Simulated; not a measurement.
**NbTeN: what the settings do to the optical spectrum**

Aim: to see which settings the spectrum of NbTeN depends on, and what each costs.

Main program and level: unnamed code; DFT, PBE, plane-wave PAW, default files, scalar-relativistic, independent-particle optical response without local fields.

Most raw output is cut from this account.

## Step 1: The starting structure

The cell holds 6 atoms: 2 Te, 2 Nb and 2 N. Cell: a = 3.584 Å, b = 3.584 Å, c = 35.308 Å, α = 90.0°, β = 90.0°, γ = 90.0°. It derives from NbTeN. One layer cut from layered NbTeN. Vacuum lies along c. The height across the vacuum is the one that the program set for its solve, not the one typed.

## Step 2: Relaxation

The structure was built or cut out here, so it is relaxed before any spectrum is computed.

This step: DFT, PBE, plane-wave PAW, default files, scalar-relativistic, relaxation.

input.yaml reads:

```yaml
crystal:
  lattice:
    - [3.584273, 0.0, 0.0]
    - [0.0, 3.584273, 0.0]
    - [0.0, 0.0, 21.753876]
  atoms:
    - { symbol: Te, position: [0.0, 0.0, 0.36775056] }
    - { symbol: Te, position: [0.5, 0.5, 0.63224944] }
    - { symbol: Nb, position: [0.5, 0.5, 0.4498096] }
    - { symbol: Nb, position: [0.0, 0.0, 0.5501904] }
    - { symbol: "N", position: [0.5, 0.0, 0.5] }
    - { symbol: "N", position: [0.0, 0.5, 0.5] }
  periodic: [true, true, false]
kpoints:
  mp_grid: { grid: [8, 8, 1] }
scf:
  occupations: { method: fermi_dirac, width: 0.05 }
hamiltonian:
  xc: pbe
  pseudopotentials: { kind: paw }
output:
  forces: true
  stress: true
relax:
  f_tol: 0.02
  max_steps: 50
  cell: {}
```

On the command line:

```sh
dft run input.yaml --threads 4 --pin off --max-ram 8192MiB --backend cpu --events-out ev --progress --plain --runs-dir out
```

Wall time 18 s (4 threads of Intel Xeon Platinum 8488C (Sapphire Rapids), shared host); peak memory 1 GiB.

With the open boundary the program solves in a cell lengthened to 35.3 Å along the normal; volumes below are of that cell.

Relaxation path:

| step | energy less that of the first step (eV) | largest force component (eV/Å) | volume (Å³) |
| --- | --- | --- | --- |
| 1 | 0.0000 | 0.5489 | 453.60 |
| 2 | -0.0179 | 0.1007 | 450.91 |
| 3 | -0.0190 | 0.0535 | 449.89 |
| 4 | -0.0195 | 0.0031 | 450.90 |
| 5* | -0.0187 | 0.0030 | 450.90 |

Relaxation steps marked * repeat the geometry before them on a plane-wave basis chosen anew for their cell, so energy and pressure can jump there.

The run keeps the 16 symmetry operations that it works with, so distortions that break them were not tested.

| cell as run | before | after | change |
| --- | --- | --- | --- |
| a (Å) | 3.584 | 3.574 | -0.3 % |
| b (Å) | 3.584 | 3.574 | -0.3 % |

The atoms that moved most (Å, along periodic axes as changes of fractional coordinates times the final cell, across vacuum about the mean position):

| atom | dx | dy | dz | length |
| --- | --- | --- | --- | --- |
| Nb3 | 0.000 | 0.000 | 0.024 | 0.024 |
| Nb4 | 0.000 | 0.000 | -0.024 | 0.024 |
| Te1 | 0.000 | 0.000 | 0.011 | 0.011 |
| Te2 | 0.000 | 0.000 | -0.011 | 0.011 |

Final coordinates:

```xyz
6
Lattice="3.5736 0.0000 0.0000 0.0000 3.5736 0.0000 0.0000 0.0000 35.3078" Properties=species:S:1:pos:R:3
Te    0.0000    0.0000    8.0107
Te    1.7868    1.7868   13.7432
Nb    1.7868    1.7868    9.8095
Nb    0.0000    0.0000   11.9443
N     1.7868    0.0000   10.8769
N     0.0000    1.7868   10.8769
```

The relaxation ends with a largest force component of 0.0030 eV/Å.

## Step 3: Spectrum

The spectrum is a sum over vertical transitions between filled and empty bands at the fixed density, so many empty bands are needed.

This step: DFT, PBE, plane-wave PAW, default files, scalar-relativistic, independent-particle optical response without local fields.

input.yaml reads:

```yaml
crystal:
  lattice:
    - [3.5735777235, 0.0, 0.0]
    - [0.0, 3.5735777235, 0.0]
    - [0.0, 0.0, 20.73]
  atoms:
    - { symbol: Te, position: [0.0, 0.0, 0.3617356687] }
    - { symbol: Te, position: [0.5, 0.5, 0.6382643313] }
    - { symbol: Nb, position: [0.5, 0.5, 0.4485099637] }
    - { symbol: Nb, position: [0.0, 0.0, 0.5514900363] }
    - { symbol: "N", position: [0.5, 0.0, 0.5] }
    - { symbol: "N", position: [0.0, 0.5, 0.5] }
kpoints:
  mp_grid: { grid: [10, 10, 1] }
scf:
  occupations: { method: fermi_dirac, width: 0.1 }
hamiltonian:
  xc: pbe
  pseudopotentials: { kind: paw }
output:
  optics:
    e_range: [0, 12]
    de: 0.05
    sigma: 0.05
    drude_damping: 0.05
    nscf_kmesh: { grid: [14, 14, 1] }
    bands: { spectra_wanted_up_to: 12 }
```

Wall time 39 s (4 threads); peak memory 1.7 GiB.

This step gave:

| Item | Value |
| --- | --- |
| strongest absorbance peak | 3.188 eV |
| peak absorbance | 26.30 % |
| bands summed | 95 |
| spectra valid up to | 19.17 eV |
| program's estimate of the k-sum error in Im epsilon | 0.31 % |
| electrons in the f-sum | 42.20 |

The absorbance of the free sheet, E ∥ x or y has structure finer than the step of the table below, so its rows give means over 0.5 eV, whole bins alone (the curve runs from 0.3 to 12 eV). Peaks (eV: height): 0.50: 7.95, 2.55: 22.5, 3.20: 26.2, 4.35: 21.1, 5.35: 18.2, 7.30: 17.6, 8.10: 21.4.

The absorbance of the free sheet, E ∥ x or y by photon energy; means over each step:

photon energy (eV), absorbance of the free sheet, E ∥ x or y (%) and a bar from the least value:
```
      1.0        5.4 
      1.5        8.9 ######
      2.0       12.9 ############
      2.5       19.6 ########################
      3.0       23.5 ##############################
      3.5       17.6 ####################
      4.0       18.6 ######################
      4.5       18.4 ######################
      5.0       16.1 ##################
      5.5       14.4 ###############
      6.0       13.5 #############
      6.5       14.2 ###############
      7.0       14.5 ###############
      7.5       16.4 ##################
      8.0       20.3 #########################
      8.5       19.1 #######################
      9.0       14.8 ################
      9.5       12.6 ############
     10.0       10.3 ########
     10.5        8.4 #####
     11.0        6.3 #
     11.5        5.4
```

## Step 4: Functional r2SCAN

Against step 3, at the same geometry, the functional and the cutoff change.

One rung up from the GGA: a meta-GGA.

This step: DFT, r2SCAN, plane-wave PAW, default files, scalar-relativistic, independent-particle optical response without local fields.

input.yaml: that of step 3 with these lines changed.

```diff
@@ -17,3 +17,3 @@
 hamiltonian:
-  xc: pbe
+  xc: r2scan
   pseudopotentials: { kind: paw }
```

Total energies of two functionals don't compare. The cutoff isn't typed and follows the default for these files.

The job ended after 70 s (4 threads; peak memory 2.3 GiB).

Numbers from this step:

| Property | Result |
| --- | --- |
| strongest absorbance peak | 3.498 eV |
| peak absorbance | 24.52 % |
| bands summed | 94 |
| spectra valid up to | 19.96 eV |
| program's estimate of the k-sum error in Im epsilon | 0.3 % |
| electrons in the f-sum | 43.86 |

The absorbance of the free sheet has structure finer than the step of the table below, so its rows give means over 0.25 eV, whole bins alone (the curve runs from 0.3 to 12 eV). Peaks (eV: height): base run 0.500: 7.95, 2.550: 22.5, 3.200: 26.2, 4.350: 21.1, 5.350: 18.2, 7.300: 17.6, 8.100: 21.4; functional r2SCAN 2.750: 22.6, 3.500: 24.5, 4.550: 21.3, 5.700: 18.8, 7.100: 16.2, 7.850: 18.5, 8.450: 22.7.

The runs together. Absorbance of the free sheet against photon energy; means over each step:

| photon energy (eV) | base run (%) | functional r2SCAN (%) |
| --- | --- | --- |
| 0.50 | 7.08 | 5.72 |
| 0.75 | 5.09 | 3.97 |
| 1.00 | 4.70 | 3.75 |
| 1.25 | 8.68 | 4.90 |
| 1.50 | 8.48 | 9.58 |
| 1.75 | 9.13 | 8.26 |
| 2.00 | 13.1 | 9.55 |
| 2.25 | 16.5 | 12.7 |
| 2.50 | 20.6 | 17.0 |
| 2.75 | 20.5 | 20.6 |
| 3.00 | 23.7 | 19.1 |
| 3.25 | 22.3 | 22.9 |
| 3.50 | 17.0 | 22.7 |
| 3.75 | 16.7 | 17.1 |
| 4.00 | 19.0 | 17.0 |
| 4.25 | 20.4 | 19.3 |
| 4.50 | 17.9 | 20.5 |
| 4.75 | 16.8 | 18.6 |
| 5.00 | 15.5 | 16.0 |
| 5.25 | 17.1 | 15.3 |
| 5.50 | 13.8 | 15.9 |
| 5.75 | 12.9 | 16.8 |
| 6.00 | 13.8 | 13.0 |
| 6.25 | 12.6 | 14.0 |
| 6.50 | 14.3 | 12.2 |
| 6.75 | 15.0 | 12.8 |
| 7.00 | 14.1 | 14.7 |
| 7.25 | 16.4 | 13.2 |
| 7.50 | 14.8 | 14.4 |
| 7.75 | 19.2 | 16.4 |
| 8.00 | 20.6 | 16.1 |
| 8.25 | 20.2 | 20.7 |
| 8.50 | 19.5 | 21.6 |
| 8.75 | 16.7 | 21.1 |
| 9.00 | 14.7 | 20.8 |
| 9.25 | 13.8 | 17.5 |
| 9.50 | 12.6 | 15.1 |
| 9.75 | 11.1 | 14.3 |
| 10.00 | 10.3 | 13.4 |
| 10.25 | 9.27 | 11.7 |
| 10.50 | 8.21 | 10.7 |
| 10.75 | 7.53 | 9.19 |
| 11.00 | 6.04 | 8.55 |
| 11.25 | 5.51 | 7.59 |
| 11.50 | 5.33 | 6.91 |
| 11.75 | 5.77 | 6.64 |

The strongest peak goes from 3.19 to 3.50 eV, at 1.8 times the base run's time.

## Step 5: Line width, 0.3 eV

Only the lines' width or shape changes, not the transitions.

This step: DFT, PBE, plane-wave PAW, default files, scalar-relativistic, independent-particle optical response without local fields.

input.yaml: that of step 4 with these lines changed.

```diff
@@ -17,3 +17,3 @@
 hamiltonian:
-  xc: r2scan
+  xc: pbe
   pseudopotentials: { kind: paw }
@@ -23,3 +23,3 @@
     de: 0.05
-    sigma: 0.05
+    sigma: 0.3
     drude_damping: 0.05
```

It took 41 s on 4 threads; peak memory 1.7 GiB; 2.6 min of CPU time.

Read-outs, printed or worked out from the files:

| Quantity | Value |
| --- | --- |
| strongest absorbance peak | 3.044 eV |
| peak absorbance | 22.84 % |
| bands summed | 99 |
| spectra valid up to | 19.10 eV |
| program's estimate of the k-sum error in Im epsilon | 0.03 % |
| electrons in the f-sum | 42.98 |

The absorbance of the free sheet has structure finer than the step of the table below, so its rows give means over 0.25 eV, whole bins alone (the curve runs from 0.3 to 12 eV). Peaks (eV: height): base run 0.500: 7.95, 2.550: 22.5, 3.200: 26.2, 4.350: 21.1, 5.350: 18.2, 7.300: 17.6, 8.100: 21.4; line width, 0.3 eV 3.050: 22.8, 8.100: 20.2.

The runs together. Table of absorbance of the free sheet by photon energy; means over each step:

| photon energy (eV) | base run (%) | line width, 0.3 eV (%) |
| --- | --- | --- |
| 0.50 | 7.08 | 5.78 |
| 0.75 | 5.09 | 5.87 |
| 1.00 | 4.70 | 5.95 |
| 1.25 | 8.68 | 7.55 |
| 1.50 | 8.48 | 8.82 |
| 1.75 | 9.13 | 10.1 |
| 2.00 | 13.1 | 13.0 |
| 2.25 | 16.5 | 16.5 |
| 2.50 | 20.6 | 19.5 |
| 2.75 | 20.5 | 21.4 |
| 3.00 | 23.7 | 22.6 |
| 3.25 | 22.3 | 21.5 |
| 3.50 | 17.0 | 18.7 |
| 3.75 | 16.7 | 17.7 |
| 4.00 | 19.0 | 18.7 |
| 4.25 | 20.4 | 19.3 |
| 4.50 | 17.9 | 18.4 |
| 4.75 | 16.8 | 17.0 |
| 5.00 | 15.5 | 16.3 |
| 5.25 | 17.1 | 15.9 |
| 5.50 | 13.8 | 14.6 |
| 5.75 | 12.9 | 13.5 |
| 6.00 | 13.8 | 13.4 |
| 6.25 | 12.6 | 13.4 |
| 6.50 | 14.3 | 14.1 |
| 6.75 | 15.0 | 14.7 |
| 7.00 | 14.1 | 14.8 |
| 7.25 | 16.4 | 15.5 |
| 7.50 | 14.8 | 16.5 |
| 7.75 | 19.2 | 18.4 |
| 8.00 | 20.6 | 20.0 |
| 8.25 | 20.2 | 20.0 |
| 8.50 | 19.5 | 19.0 |
| 8.75 | 16.7 | 17.1 |
| 9.00 | 14.7 | 15.1 |
| 9.25 | 13.8 | 13.8 |
| 9.50 | 12.6 | 12.6 |
| 9.75 | 11.1 | 11.3 |
| 10.00 | 10.3 | 10.3 |
| 10.25 | 9.27 | 9.29 |
| 10.50 | 8.21 | 8.35 |
| 10.75 | 7.53 | 7.36 |
| 11.00 | 6.04 | 6.34 |
| 11.25 | 5.51 | 5.66 |
| 11.50 | 5.33 | 5.48 |
| 11.75 | 5.77 | 5.53 |

The strongest peak goes from 3.19 to 3.04 eV, at about the same cost.

## Step 6: Another setting tried

In this try the input is made faulty on purpose, to show what that does.

input.yaml: that of step 5 with these lines changed.

```diff
@@ -16,2 +16,3 @@
   occupations: { method: fermi_dirac, width: 0.1 }
+  max_iter: 60
 hamiltonian:
@@ -23,5 +24,6 @@
     de: 0.05
-    sigma: 0.3
+    sigma: 0.05
     drude_damping: 0.05
-    nscf_kmesh: { grid: [14, 14, 1] }
+    nscf_kmesh: { grid: [1, 1, 1] }
     bands: { spectra_wanted_up_to: 12 }
+    kdotp_interpolation: "off"
```

Run time: 6.8 s. Hardware: 4 threads; peak memory 0.76 GiB.

The run finished. A setting was moved off its sound value on purpose, so it serves as a test and not as the result.

The fault put into the input: one k-point with the interpolation off (output.optics.kdotp_interpolation = "off" and output.optics.nscf_kmesh.grid = [1, 1, 1]).

The base run's input doesn't have this fault.

## Step 7: Spin-orbit coupling

Spin-orbit coupling splits p, d and f bands, most on heavy atoms, and doubles the states to solve for.

This step: DFT, PBE, plane-wave PAW, default files, with spin-orbit coupling, independent-particle optical response without local fields.

input.yaml, the sections that differ from step 6:

```yaml
scf:
  occupations: { method: fermi_dirac, width: 0.1 }
hamiltonian:
  xc: pbe
  pseudopotentials: { kind: paw_fr }
magnetization:
  noncollinear: true
  spin_orbit: true
output:
  optics:
    e_range: [0, 12]
    de: 0.05
    sigma: 0.05
    drude_damping: 0.05
    nscf_kmesh: { grid: [14, 14, 1] }
    bands: { spectra_wanted_up_to: 12 }
# crystal, kpoints: as in step 6
```

Wall time 8.5 min (4 threads); peak memory 4.8 GiB.

Read-outs, printed or worked out from the files:

- strongest absorbance peak: 2.911 eV
- peak absorbance: 24.59 %
- bands summed: 189
- spectra valid up to: 19.30 eV
- program's estimate of the k-sum error in Im epsilon: 0.29 %
- electrons in the f-sum: 42.07

The absorbance of the free sheet has structure finer than the step of the table below, so its rows give means over 0.25 eV, whole bins alone (the curve runs from 0.3 to 12 eV). Peaks (eV: height): base run 0.500: 7.95, 2.550: 22.5, 3.200: 26.2, 4.350: 21.1, 5.350: 18.2, 7.300: 17.6, 8.100: 21.4; spin-orbit coupling 2.500: 21.3, 2.900: 24.5, 3.150: 24.0, 4.300: 20.8, 6.700: 17.7, 7.300: 17.3, 8.050: 21.5.

The runs together. Absorbance of the free sheet against photon energy; means over each step:

| photon energy (eV) | base run (%) | spin-orbit coupling (%) |
| --- | --- | --- |
| 0.50 | 7.08 | 6.91 |
| 0.75 | 5.09 | 5.96 |
| 1.00 | 4.70 | 5.37 |
| 1.25 | 8.68 | 9.79 |
| 1.50 | 8.48 | 7.84 |
| 1.75 | 9.13 | 8.87 |
| 2.00 | 13.1 | 13.3 |
| 2.25 | 16.5 | 15.6 |
| 2.50 | 20.6 | 20.4 |
| 2.75 | 20.5 | 20.8 |
| 3.00 | 23.7 | 23.0 |
| 3.25 | 22.3 | 21.7 |
| 3.50 | 17.0 | 16.9 |
| 3.75 | 16.7 | 16.7 |
| 4.00 | 19.0 | 18.9 |
| 4.25 | 20.4 | 20.4 |
| 4.50 | 17.9 | 18.5 |
| 4.75 | 16.8 | 16.9 |
| 5.00 | 15.5 | 15.6 |
| 5.25 | 17.1 | 15.6 |
| 5.50 | 13.8 | 14.4 |
| 5.75 | 12.9 | 12.8 |
| 6.00 | 13.8 | 13.9 |
| 6.25 | 12.6 | 12.5 |
| 6.50 | 14.3 | 14.0 |
| 6.75 | 15.0 | 15.7 |
| 7.00 | 14.1 | 14.3 |
| 7.25 | 16.4 | 16.1 |
| 7.50 | 14.8 | 15.6 |
| 7.75 | 19.2 | 18.4 |
| 8.00 | 20.6 | 20.2 |
| 8.25 | 20.2 | 20.4 |
| 8.50 | 19.5 | 19.6 |
| 8.75 | 16.7 | 16.8 |
| 9.00 | 14.7 | 14.6 |
| 9.25 | 13.8 | 13.7 |
| 9.50 | 12.6 | 12.7 |
| 9.75 | 11.1 | 11.5 |
| 10.00 | 10.3 | 10.4 |
| 10.25 | 9.27 | 9.11 |
| 10.50 | 8.21 | 8.12 |
| 10.75 | 7.53 | 7.64 |
| 11.00 | 6.04 | 6.06 |
| 11.25 | 5.51 | 5.57 |
| 11.50 | 5.33 | 5.54 |
| 11.75 | 5.77 | 5.83 |

The strongest peak goes from 3.19 to 2.91 eV, at 13 times the base run's time.

## Step 8: Coarser mesh, 8×8×1

A change of the response mesh tests the sum over the zone.

This step: DFT, PBE, plane-wave PAW, default files, scalar-relativistic, independent-particle optical response without local fields.

input.yaml: that of step 7 with these lines changed.

```diff
@@ -18,6 +18,3 @@
   xc: pbe
-  pseudopotentials: { kind: paw_fr }
-magnetization:
-  noncollinear: true
-  spin_orbit: true
+  pseudopotentials: { kind: paw }
 output:
@@ -28,3 +25,3 @@
     drude_damping: 0.05
-    nscf_kmesh: { grid: [14, 14, 1] }
+    nscf_kmesh: { grid: [8, 8, 1] }
     bands: { spectra_wanted_up_to: 12 }
```

The job ended after 22 s (4 threads; peak memory 1.6 GiB; 83 s of CPU time).

Numbers from this step:

- strongest absorbance peak: 3.187 eV
- peak absorbance: 26.30 %
- bands summed: 95
- spectra valid up to: 19.17 eV
- program's estimate of the k-sum error in Im epsilon: 0.32 %
- electrons in the f-sum: 42.21

The absorbance of the free sheet has structure finer than the step of the table below, so its rows give means over 0.5 eV, whole bins alone (the curve runs from 0.3 to 12 eV). Peaks (eV: height): base run 0.50: 7.95, 2.55: 22.5, 3.20: 26.2, 4.35: 21.1, 5.35: 18.2, 7.30: 17.6, 8.10: 21.4; coarser mesh, 8×8×1 0.50: 7.98, 2.55: 22.5, 3.20: 26.2, 4.35: 21.1, 5.35: 18.2, 7.30: 17.6, 8.10: 21.4.

The runs together. Absorbance of the free sheet against photon energy; means over each step:

| photon energy (eV) | base run (%) | coarser mesh, 8×8×1 (%) |
| --- | --- | --- |
| 1.0 | 5.38 | 5.38 |
| 1.5 | 8.86 | 8.86 |
| 2.0 | 12.9 | 12.9 |
| 2.5 | 19.6 | 19.6 |
| 3.0 | 23.5 | 23.5 |
| 3.5 | 17.6 | 17.6 |
| 4.0 | 18.6 | 18.6 |
| 4.5 | 18.4 | 18.4 |
| 5.0 | 16.1 | 16.1 |
| 5.5 | 14.4 | 14.4 |
| 6.0 | 13.5 | 13.5 |
| 6.5 | 14.2 | 14.2 |
| 7.0 | 14.5 | 14.5 |
| 7.5 | 16.4 | 16.4 |
| 8.0 | 20.3 | 20.3 |
| 8.5 | 19.1 | 19.1 |
| 9.0 | 14.8 | 14.8 |
| 9.5 | 12.6 | 12.6 |
| 10.0 | 10.3 | 10.2 |
| 10.5 | 8.39 | 8.39 |
| 11.0 | 6.25 | 6.25 |
| 11.5 | 5.40 | 5.40 |

The strongest peak stays at 3.19 eV, in 57 % of the base run's time.

## Step 9: Runs side by side

Missteps, static runs and runs along another axis are left out of this table.

Times are for 4 threads of Intel Xeon Platinum 8488C (Sapphire Rapids), shared host. The runs compared:

| no. | run | strongest absorbance peak (eV) | time | memory (GiB) |
| --- | --- | --- | --- | --- |
| 1 | spectrum | 3.188 | 39 s | 1.7 |
| 2 | functional r2SCAN | 3.498 | 70 s | 2.3 |
| 3 | line width, 0.3 eV | 3.044 | 41 s | 1.7 |
| 4 | spin-orbit coupling | 2.911 | 8.5 min | 4.8 |
| 5 | coarser mesh, 8×8×1 | 3.187 | 22 s | 1.6 |

## Step 10: Outcome

| Quantity | Value |
| --- | --- |
| strongest absorbance peak | 3.19 eV |
| peak absorbance | 26.3 % |

In words: In the base run the highest peak of the absorbance, the carriers’ rise at the lowest energies apart, is 26.3 % of normally incident light, at 3.19 eV (E ∥ x, up to 12 eV). The carriers' damping of 0.05 eV is typed, not computed; it shapes the response at the lowest energies. Spin-orbit coupling is left out of the base run although heavy atoms are present. In the base run the cell is 20.7 Å high, and the in-plane polarisability is (ε − 1) times that height over 4π; a run in another cell uses its own height. The Fermi-Dirac width of 0.1 eV acts as an electron temperature of 1200 K in the carriers' term.

[Logs are printed without paths, hosts, clocks, repeated set-up lines and the standing remarks that a program may print on its own settings, such as how far it seeks lower states.]

[Hosts, paths, dates, database ids (printed as entryN), source tags and the programs' standing remarks are cut or masked in the printed files.]
